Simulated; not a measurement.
## Cu3Au-type CuAu3, size series (48 atoms): a reference run and its variants

The cell holds 48 atoms: 12 Cu and 36 Au. Cell: a = 7.960 Å, b = 7.960 Å, c = 11.940 Å, α = 90.0°, β = 90.0°, γ = 90.0°. It derives from CuAu3 (Cu3Au-type), repeated 2×2×3. Cu3Au-type CuAu3 (cell 3.98, 3.98, 3.98, 90, 90, 90), 2 x 2 x 3 conventional cells; every coordinate displaced by a Gaussian of 0.08 Å.

Geometry: as built.

Reference run: Kohn-Sham DFT, PBE, PAW (set soft_2, large core), plane waves, cutoff 420 eV, k-mesh 3×3×2, fermi-dirac smearing of 0.1 eV.

| Property | Result |
| --- | --- |
| r.m.s. force component | 0.845 eV/Å |
| pressure | 11.77 GPa |
| spacing of highest filled and lowest empty level | 0.0685 eV |
| SCF cycles | 14 |
| time | 5.1 min on 4 threads of Arm Neoverse V2, shared host |

Variants, in no order:
A. Γ point alone
B. support functions medium
C. cutoff 300 eV

Q: Order the variants from the smallest to the largest r.m.s. change of the forces.

B, C, A.

| variant | Δ force, r.m.s. (meV/Å) | share of r.m.s. force (%) |
| --- | --- | --- |
| B. support functions medium | 2.53 | 0.299 |
| C. cutoff 300 eV | 28.9 | 3.42 |
| A. Γ point alone | 90.2 | 10.7 |

[Hosts, paths, dates, database ids (printed as entryN), source tags and the programs' standing remarks are cut or masked in the printed files.]
